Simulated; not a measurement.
# AgCl (Chlorargyrite, Fm-3m): a volume series of phonon spectra

Wanted: mode Grüneisen parameters of AgCl (Chlorargyrite) and a free-energy fit over volumes.

Experimental results on record:
- volume expansion coefficient 98.7 1e-6/K near room temperature (given in “Descriptors for thermal expansion in solids”, 2017, arXiv:1701.03966)
- heat capacity C_P per formula unit 53 J/mol/K near room temperature (given in “High-Throughput Prediction of Finite-Temperature Properties using the Quasi-Harmonic Approximation”, 2016, arXiv:1603.06924)

Main program and level: unnamed code; DFT PBE, scalar-relativistic, plane waves, PAW.

Report form: the programs' logs are mostly left out.

The database entry behind the starting cell differs from later determinations by our own check (an axis about 1.4 % short against later determinations), so it need not match the best structure at ambient conditions.

### 1. Starting point

Symmetry: Fm-3m, No. 225, cubic system. The conventional cell has a = 5.470 Å, b = 5.470 Å, c = 5.470 Å, α = 90.00°, β = 90.00°, γ = 90.00°. Ag has 6 Cl at 2.73 Å nearest. Cl has 6 Ag at 2.73 Å nearest. Farther neighbours and most contacts between anions are not listed.

### 2. A first coarse run

A cheap single point shows whether the cell is a metal or an insulator and how far it is from rest; that sets the k-mesh and the occupations of what follows.

Input file input.yaml:

```yaml
crystal:
  lattice:
    - [0.0, 2.735, 2.735]
    - [2.735, 0.0, 2.735]
    - [2.735, 2.735, 0.0]
  atoms:
    - { symbol: Ag, position: [0.0, 0.0, 0.0] }
    - { symbol: Cl, position: [0.5, 0.5, 0.5] }
kpoints:
  mp_grid: { grid: [6, 6, 6] }
hamiltonian:
  xc: pbe
scf:
  occupations: { method: gaussian, width: 0.1 }
output:
  forces: true
  stress: true
  eigenvalues: true
```

Launch:

```console
$ dft run input.yaml --threads 2 --pin off --max-ram 5120MiB --backend cpu --events-out ev --progress --plain --runs-dir out
```

Run time: 0.53 s. Hardware: 2 threads of Arm Neoverse V1, shared host; peak memory 0.27 GiB.

This step gave:

- pressure: 3.941 GPa
- gap on the k-mesh: 0.9049 eV
- volume per atom: 20.46 Å³

The start is under 3.9 GPa at this level and looks like an insulator or semiconductor on this mesh.

### 3. Finding the static equilibrium

The vibrations must be taken about the equilibrium of this functional, not about the starting cell, so the structure is relaxed.

input.yaml, the sections that differ from step 2:

```yaml
kpoints:
  mp_grid: { grid: [8, 8, 8] }
scf:
  occupations: { method: gaussian, width: 0.02 }
relax:
  adjacent_minimum: "off"
  f_tol: 0.005
  max_steps: 80
  cell: { stress_tol: 0.05 }
# crystal, hamiltonian, output: as in step 2
```

Elapsed: 2.3 s, on 2 threads; peak memory 0.31 GiB; 4.4 s of CPU time.

Relaxation path:

```
step  energy less that of the first step (eV)  largest force component (eV/Å)  pressure (GPa)  volume (Å³)
   1                                   0.0000                          0.0000            3.93        40.92
   2                                  -0.0363                          0.0000            0.03        44.16
  3*                                  -0.0369                          0.0000            0.02        44.16
```

Relaxation steps marked * repeat the geometry before them on a plane-wave basis chosen anew for their cell, so energy and pressure can jump there.

Forces are held to the 48 operations that the run works with; a distortion that breaks them can't arise in this run.

| conventional cell, symmetrised | before | after | change |
| --- | --- | --- | --- |
| a (Å) | 5.470 | 5.611 | +2.6 % |
| b (Å) | 5.470 | 5.611 | +2.6 % |
| c (Å) | 5.470 | 5.611 | +2.6 % |
| volume (Å³/atom) | 20.46 | 22.08 | +7.9 % |

The relaxed structure:

```
Ag Cl
1.0
     0.00000    2.80534    2.80534
     2.80534    0.00000    2.80534
     2.80534    2.80534    0.00000
Ag Cl
1 1
Direct
  0.00000 0.00000 0.00000
  0.50000 0.50000 0.50000
```

This step gave:

```
pressure          : 0.01964 GPa
gap on the k-mesh : 0.9227 eV
volume per atom   : 22.08 Å³
```

The relaxation ends with a pressure of 0.02 GPa.

### 4. Relaxing to small residual forces and stress

The thresholds are tightened for a last relaxation ahead of the phonons, and where mesh or smearing change with them the cell follows.

input.yaml, the sections that differ from step 3:

```yaml
crystal:
  lattice:
    - [0.0, 2.8053419547, 2.8053419547]
    - [2.8053419547, 0.0, 2.8053419547]
    - [2.8053419547, 2.8053419547, 0.0]
  atoms:
    - { symbol: Ag, position: [0.0, 0.0, 0.0] }
    - { symbol: Cl, position: [0.5, 0.5, 0.5] }
scf:
  occupations: { method: fixed }
relax:
  adjacent_minimum: "off"
  f_tol: 0.001
  max_steps: 60
  cell: { stress_tol: 0.01 }
# kpoints, hamiltonian, output: as in step 3
```

Elapsed: 2.2 s, on 2 threads; peak memory 0.3 GiB; 4.1 s of CPU time.

Little changed from the start: no atom moved by 0.005 Å and no cell edge by 0.1 %.

This step gave:

```
pressure          : -0.001859 GPa
gap on the k-mesh : 0.9229 eV
volume per atom   : 22.09 Å³
```

The residual pressure is -0.0019 GPa, small enough for phonons.

### 5. Phonons, V/V0 1

The same q-mesh and k-mesh are kept at every volume, so that much of their error can cancel in the differences.

Input file input.yaml:

```yaml
crystal:
  lattice:
    - [0.0, 2.8058183315, 2.8058183315]
    - [2.8058183315, 0.0, 2.8058183315]
    - [2.8058183315, 2.8058183315, 0.0]
  atoms:
    - { symbol: Ag, position: [0.0, 0.0, 0.0] }
    - { symbol: Cl, position: [0.5, 0.5, 0.5] }
kpoints:
  mp_grid: { grid: [8, 8, 8] }
hamiltonian:
  xc: pbe
scf:
  occupations: { method: fixed }
output:
  eigenvalues: true
phonons:
  method: dfpt
  dielectric: true
  rigid_motions: translations
  qmesh: [4, 4, 4]
  temperatures: { t_max: 1000, t_step: 50 }
  qpath:
    path:
      - [[0.0, 0.0, 0.0], [0.5, 0.0, 0.5], [0.625, 0.25, 0.625]]
      - [[0.375, 0.375, 0.75], [0.0, 0.0, 0.0], [0.5, 0.5, 0.5], [0.5, 0.25, 0.75], [0.5, 0.0, 0.5]]
    npoints: 10
```

Elapsed: 3.4 min, on 2 threads; peak memory 1.1 GiB; 6.8 min of CPU time.

Numbers from this step:

- Γ frequencies: 0, 0, 0, 92, 92, 92 cm⁻¹ (negative: imaginary)
- lowest frequency on the path: 0 cm⁻¹
- zero-point energy: 0.03164 eV/cell
- point group: m-3m
- highest frequency: 178.5 cm⁻¹
- Debye temperature from the second moment: 180 K

LO-TO term included. The phonon branches at the labelled points (cm⁻¹):

```
    point  branch 1  branch 2  branch 3  branch 4  branch 5  branch 6
        Γ         0         0         0        92        92       162
  halfway        26        26        72       112       112       149
        X        34        34        51       129       129       166
  halfway        36        45        50       123       135       163
        U        40        47        63       103       148       157
jump to K        40        47        63       103       148       157
  halfway        25        31        55        75       116       162
        Γ         0         0         0        92        92       162
  halfway        25        25        68        75        75       170
        L        16        16        54        54        93       178
  halfway        40        49        77        80       112       170
        W        44        44        67       118       149       149
  halfway        37        49        52       124       135       161
        X        34        34        51       129       129       166
```

Tetrahedra on 20 20 20, mean over bins of 2 cm⁻¹. Table of phonon density of states by wavenumber; read off at these points:

wavenumber (cm⁻¹), phonon density of states (1/cm⁻¹/cell) and a bar:
```
      1.0     0.0000 
      7.0     0.0009 
     13.0     0.0036 #
     19.0     0.0121 ####
     25.0     0.0400 #############
     31.0     0.0571 ##################
     37.0     0.0856 ############################
     39.0     0.0892 #############################
     43.0     0.0543 #################
     49.0     0.0931 ##############################
     51.0     0.0605 ###################
     57.0     0.0366 ############
     63.0     0.0389 #############
     69.0     0.0565 ##################
     73.0     0.0640 #####################
     75.0     0.0358 ############
     81.0     0.0648 #####################
     87.0     0.0282 #########
     93.0     0.0305 ##########
     99.0     0.0258 ########
    105.0     0.0251 ########
    111.0     0.0255 ########
    117.0     0.0255 ########
    123.0     0.0233 ########
    129.0     0.0224 #######
    137.0     0.0181 ######
    143.0     0.0136 ####
    149.0     0.0023 #
    155.0     0.0181 ######
    161.0     0.0919 ##############################
    167.0     0.0385 ############
    173.0     0.0260 ########
    179.0     0.0010
```

Harmonic. Thermo, by row:

```csv
T (K),F_vib (meV/atom),S (J/mol-atom/K),C_V (J/mol-atom/K)
0,15.82,0,0
50,13.2,12.8,15.73
100,2.95,25.92,21.54
150,-12.98,35.04,23.28
200,-32.98,41.85,23.97
250,-56.11,47.24,24.31
300,-81.78,51.69,24.5
350,-109.6,55.48,24.62
400,-139.2,58.77,24.69
450,-170.4,61.68,24.74
500,-203.1,64.29,24.78
550,-237,66.65,24.81
600,-272.1,68.81,24.83
650,-308.3,70.8,24.85
700,-345.5,72.64,24.86
750,-383.6,74.36,24.87
800,-422.5,75.96,24.88
850,-462.3,77.47,24.89
900,-502.8,78.89,24.89
950,-544,80.24,24.9
1000,-585.9,81.52,24.9
```

The modes has structure finer than the step of the table below, so its rows give means over 5 cm⁻¹, whole bins alone (the curve runs from -10 to 194 cm⁻¹). Peaks (cm⁻¹: height): Ag 37.4: 0.0653, 48.9: 0.0665, 70.7: 0.0419, 82.2: 0.0390; Cl 34.8: 0.0216, 106.6: 0.0252, 161.6: 0.0698.

Phonopy on the run's constants, 17x17x17 mesh, Gaussian sigma 2.0 cm⁻¹. The modes by wavenumber; means over each step; values in 1/cm⁻¹/cell:

```
wavenumber (cm⁻¹)       Ag       Cl
               -5   1.0e-5   4.6e-6
                0   7.8e-5   2.8e-5
                5   4.5e-4   1.5e-4
               10  0.00161   5.8e-4
               15  0.00415  0.00306
               20  0.00956  0.00830
               25   0.0204   0.0130
               30   0.0372   0.0194
               35   0.0581   0.0210
               40   0.0618   0.0159
               45   0.0562  0.00892
               50   0.0607  0.00516
               55   0.0390  0.00489
               60   0.0262   0.0104
               65   0.0323   0.0133
               70   0.0407   0.0126
               75   0.0330   0.0111
               80   0.0342   0.0123
               85   0.0262   0.0139
               90   0.0171   0.0218
               95  0.00704   0.0197
              100  0.00351   0.0173
              105  0.00403   0.0233
              110  0.00330   0.0234
              115  0.00272   0.0211
              120  0.00257   0.0212
              125  0.00259   0.0227
              130  0.00205   0.0192
              135  0.00167   0.0179
              140  0.00119   0.0143
              145   7.8e-4   0.0106
              150   4.7e-4  0.00724
              155  0.00123   0.0210
              160  0.00332   0.0579
              165  0.00297   0.0523
              170  0.00123   0.0312
              175   4.4e-4   0.0196
              180   4.7e-5  0.00414
              185        0   4.7e-5
              190        0        0
```

Born charge (rows field, columns displacement) (e), principal values of the symmetric part by kind of site:

| atom | atoms with these values | low | middle | high | mean |
| --- | --- | --- | --- | --- | --- |
| Ag1 | 1 | 1.46 | 1.46 | 1.46 | 1.46 |
| Cl2 | 1 | -1.46 | -1.46 | -1.46 | -1.46 |

In full for Ag1:

```
1.46 0.00 0.00
0.00 1.46 0.00
0.00 0.00 1.46
```

ε∞:

```
4.98 0.00 0.00
0.00 4.98 0.00
0.00 0.00 4.98
```

No LO-TO term. The modes at Γ (shares of kinetic energy by element, %):

| mode | frequency (cm⁻¹) | symmetry | Ag % | Cl % |
| --- | --- | --- | --- | --- |
| 1 | 0.0 | T1u | 75 | 25 |
| 2 | 0.0 | T1u | 75 | 25 |
| 3 | 0.0 | T1u | 75 | 25 |
| 4 | 92.0 | T1u | 25 | 75 |
| 5 | 92.0 | T1u | 25 | 75 |
| 6 | 92.0 | T1u | 25 | 75 |

Displacements in mode 4 (92.0 cm⁻¹), the largest set to 1:
```
Ag1  0.05 -0.04 -0.33
Cl2 -0.14  0.13  1.00
```

No mode is imaginary beyond numerical noise at the solved wavevectors.

### 6. A cell at another volume, V/V0 1.015

Symmetry fixes every atom, so a single point at the scaled cell gives the energy and pressure of this member.

The cell differs from the one that the last finished run ended in (a 3.968 → 3.988 Å, b 3.968 → 3.988 Å, c 3.968 → 3.988 Å).

input.yaml, the sections that differ from step 5:

```yaml
crystal:
  lattice:
    - [0.0, 2.8197778565, 2.8197778565]
    - [2.8197778565, 0.0, 2.8197778565]
    - [2.8197778565, 2.8197778565, 0.0]
  atoms:
    - { symbol: Ag, position: [0.0, 0.0, 0.0] }
    - { symbol: Cl, position: [0.5, 0.5, 0.5] }
output:
  forces: true
  stress: true
  eigenvalues: true
  write_density: true
  write_potential: true
  elf: true
  volumetric_format: npy
# kpoints, hamiltonian, scf: as in step 5
# phonons: removed
```

Run time: 0.98 s. Hardware: 2 threads; peak memory 0.29 GiB.

Numbers from this step:

```
pressure          : -0.6015 GPa
gap on the k-mesh : 0.9292 eV
volume per atom   : 22.42 Å³
```

Valence density in the ac plane of the conventional cell at fractional y = 0.000, with atoms of Ag and Cl within 0.2 Å of it. It is the smooth field of the valence electrons, not physical close to the nuclei.

Ten steps, logarithmic in the rise over the least value, from '0' (0 e/Å³) to '9' (19 e/Å³), each cell a mean:
```
9851124434321369
7531023444210246
3210002232100023
1100000111000001
2100001121000012
4320013554200123
4431125887411244
2442137998521343
3432136998511244
4421024675310234
3210002332100022
1100000111000001
2100001221000011
5420012343200135
8741124444311258
9852134324421379
```
Columns run along a (5.6 Å), rows up along c (5.6 Å), edges of the conventional cell, whose origin can differ from the input's. Atoms in or near the plane, at fractional coordinates: Ag at (0.00, 0.00), Ag at (0.50, 0.50), Cl at (0.50, 0.00), Cl at (0.00, 0.50).

ELF in the ac plane of the conventional cell at fractional y = 0.000, with atoms of Ag and Cl within 0.2 Å of it. It is the smooth field of the valence electrons, not physical close to the nuclei.

Ten even steps from '_' (0.04) to '@' (0.85), each cell a mean:
```
%%**==..::%%@@##**@@@@++..::++##
**==::__::##@@@@@@@@@@==__..==++
::::..__..==##%%%%%%**::____..::
....______..::::--::..________..
**++--..______......______::==++
@@@@##--__..::====--..__..**@@@@
%%@@@@++..::==**##**--..::%%@@@@
==%%@@**..::**%%@@##==..--%%@@**
**@@@@++..::++##%%**==..::%%@@##
@@@@@@==__..==++**==::__::##@@@@
%%%%**::____..::::::..__..==##%%
--::..________......______..::::
....______::==++**++--..______..
==--..__..**@@@@@@@@##--__..::==
##**--..::%%@@@@%%@@@@++..::==**
@@##==..--%%@@**==%%@@**..::**%%
```
Columns run along a (5.6 Å), rows up along c (5.6 Å), edges of the conventional cell, whose origin can differ from the input's. Atoms in or near the plane, at fractional coordinates: Ag at (0.00, 0.00), Ag at (0.50, 0.50), Cl at (0.50, 0.00), Cl at (0.00, 0.50).

Electrostatic potential energy in the ac plane of the conventional cell at fractional y = 0.000, with atoms of Ag and Cl within 0.2 Å of it. With pseudopotentials it is smooth inside the atoms' cores, unlike the true potential.

Ten even steps from '_' (-43 eV) to '@' (12 eV), each cell a mean:
```
::--**%%@@%%--____..**@@@@##==::
==++##@@@@@@##----++%%@@@@%%**==
##%%@@@@@@@@@@%%%%@@@@@@@@@@%%##
@@@@@@@@@@@@@@@@@@@@@@@@@@@@@@@@
@@@@@@@@@@@@@@%%%%@@@@@@@@@@@@@@
**##@@@@@@@@##**++**%%@@@@@@%%**
..--##@@@@%%++--::==**@@@@@@++..
__..**@@@@##==::..::++%%@@%%--__
__..**@@@@##==::::--**%%@@%%--__
--++%%@@@@%%**====++##@@@@@@##--
%%@@@@@@@@@@%%####%%@@@@@@@@@@%%
@@@@@@@@@@@@@@@@@@@@@@@@@@@@@@@@
%%@@@@@@@@@@@@@@@@@@@@@@@@@@@@%%
++**%%@@@@@@%%****##@@@@@@@@##**
::==**@@@@@@++....--##@@@@%%++--
..::++%%@@%%--____..**@@@@##==::
```
Columns run along a (5.6 Å; values clipped at the 3rd and 97th percentile), rows up along c (5.6 Å), edges of the conventional cell, whose origin can differ from the input's. Atoms in or near the plane, at fractional coordinates: Ag at (0.00, 0.00), Ag at (0.50, 0.50), Cl at (0.50, 0.00), Cl at (0.00, 0.50).

At this level the gap is 0.93 eV on the k-mesh of the self-consistent run, which can miss the band edges.

### 7. Phonons, V/V0 1.015

Phonons at this volume give one point of F(V, T); meshes stay fixed along the series.

input.yaml, the sections that differ from step 6:

```yaml
output:
  eigenvalues: true
phonons:
  method: dfpt
  dielectric: true
  rigid_motions: translations
  qmesh: [4, 4, 4]
  temperatures: { t_max: 1000, t_step: 50 }
  qpath:
    path:
      - [[0.0, 0.0, 0.0], [0.5, 0.0, 0.5], [0.625, 0.25, 0.625]]
      - [[0.375, 0.375, 0.75], [0.0, 0.0, 0.0], [0.5, 0.5, 0.5], [0.5, 0.25, 0.75], [0.5, 0.0, 0.5]]
    npoints: 10
# crystal, kpoints, hamiltonian, scf: as in step 6
```

Elapsed: 3.5 min, on 2 threads; peak memory 1.1 GiB; 7 min of CPU time.

LO-TO term included. Phonon branches along the path, in cm⁻¹:

```csv
point,branch 1,branch 2,branch 3,branch 4,branch 5,branch 6
Γ,0,0,0,85,85,158
halfway,26,26,69,105,105,145
X,34,34,50,123,123,160
halfway,36,44,50,116,129,157
U,39,47,62,96,142,151
jump to K,39,47,62,96,142,151
halfway,-5,31,51,73,109,158
Γ,0,0,0,85,85,158
halfway,22,22,67,68,68,166
L,-22,-22,51,51,91,174
halfway,39,47,70,78,106,165
W,44,44,64,113,143,143
halfway,38,49,51,118,129,155
X,34,34,50,123,123,160
```

The lowest solved frequency is -22.1 cm⁻¹, so the cell is unstable here and gives no valid free energy. The highest zone-centre mode (no LO–TO term) moved by -7.6 % for a volume change of +1.5 %.

### 8. Single point at a scaled cell, V/V0 0.985

The cell differs from the one that the last finished run ended in (a 3.988 → 3.948 Å, b 3.988 → 3.948 Å, c 3.988 → 3.948 Å).

input.yaml, the sections that differ from step 7:

```yaml
crystal:
  lattice:
    - [0.0, 2.791718504, 2.791718504]
    - [2.791718504, 0.0, 2.791718504]
    - [2.791718504, 2.791718504, 0.0]
  atoms:
    - { symbol: Ag, position: [0.0, 0.0, 0.0] }
    - { symbol: Cl, position: [0.5, 0.5, 0.5] }
output:
  forces: true
  stress: true
  eigenvalues: true
  write_density: true
  write_potential: true
  elf: true
  volumetric_format: npy
# kpoints, hamiltonian, scf: as in step 7
# phonons: removed
```

Run time: 0.98 s. Hardware: 2 threads; peak memory 0.29 GiB; 1.8 s of CPU time.

The run ends at a pressure of 0.66 GPa.

### 9. Phonons, V/V0 0.985

input.yaml, the sections that differ from step 8:

```yaml
output:
  eigenvalues: true
phonons:
  method: dfpt
  dielectric: true
  rigid_motions: translations
  qmesh: [4, 4, 4]
  temperatures: { t_max: 1000, t_step: 50 }
  qpath:
    path:
      - [[0.0, 0.0, 0.0], [0.5, 0.0, 0.5], [0.625, 0.25, 0.625]]
      - [[0.375, 0.375, 0.75], [0.0, 0.0, 0.0], [0.5, 0.5, 0.5], [0.5, 0.25, 0.75], [0.5, 0.0, 0.5]]
    npoints: 10
# crystal, kpoints, hamiltonian, scf: as in step 8
```

It took 3.6 min on 2 threads; peak memory 1.1 GiB; 7 min of CPU time.

No mode is imaginary beyond numerical noise at the solved wavevectors. The highest zone-centre mode (no LO–TO term) moved by +7.5 % for a volume change of -1.5 %.

### 10. A cell at another volume, V/V0 1.03

The cell differs from the one that the last finished run ended in (a 3.948 → 4.007 Å, b 3.948 → 4.007 Å, c 3.948 → 4.007 Å).

input.yaml, the sections that differ from step 9:

```yaml
crystal:
  lattice:
    - [0.0, 2.8336005179, 2.8336005179]
    - [2.8336005179, 0.0, 2.8336005179]
    - [2.8336005179, 2.8336005179, 0.0]
  atoms:
    - { symbol: Ag, position: [0.0, 0.0, 0.0] }
    - { symbol: Cl, position: [0.5, 0.5, 0.5] }
output:
  forces: true
  stress: true
  eigenvalues: true
# kpoints, hamiltonian, scf: as in step 9
# phonons: removed
```

Run time: 0.8 s. Hardware: 2 threads; peak memory 0.29 GiB.

The run ends at a pressure of -1.15 GPa.

(Part 1 of 2 ends here.)

[Logs are printed without paths, hosts, clocks, repeated set-up lines and the standing remarks that a program may print on its own settings, such as how far it seeks lower states.]

[Hosts, paths, dates, database ids (printed as entryN), source tags and the programs' standing remarks are cut or masked in the printed files.]

[A step with changed settings may run another functional than the one named; its input shows which.]


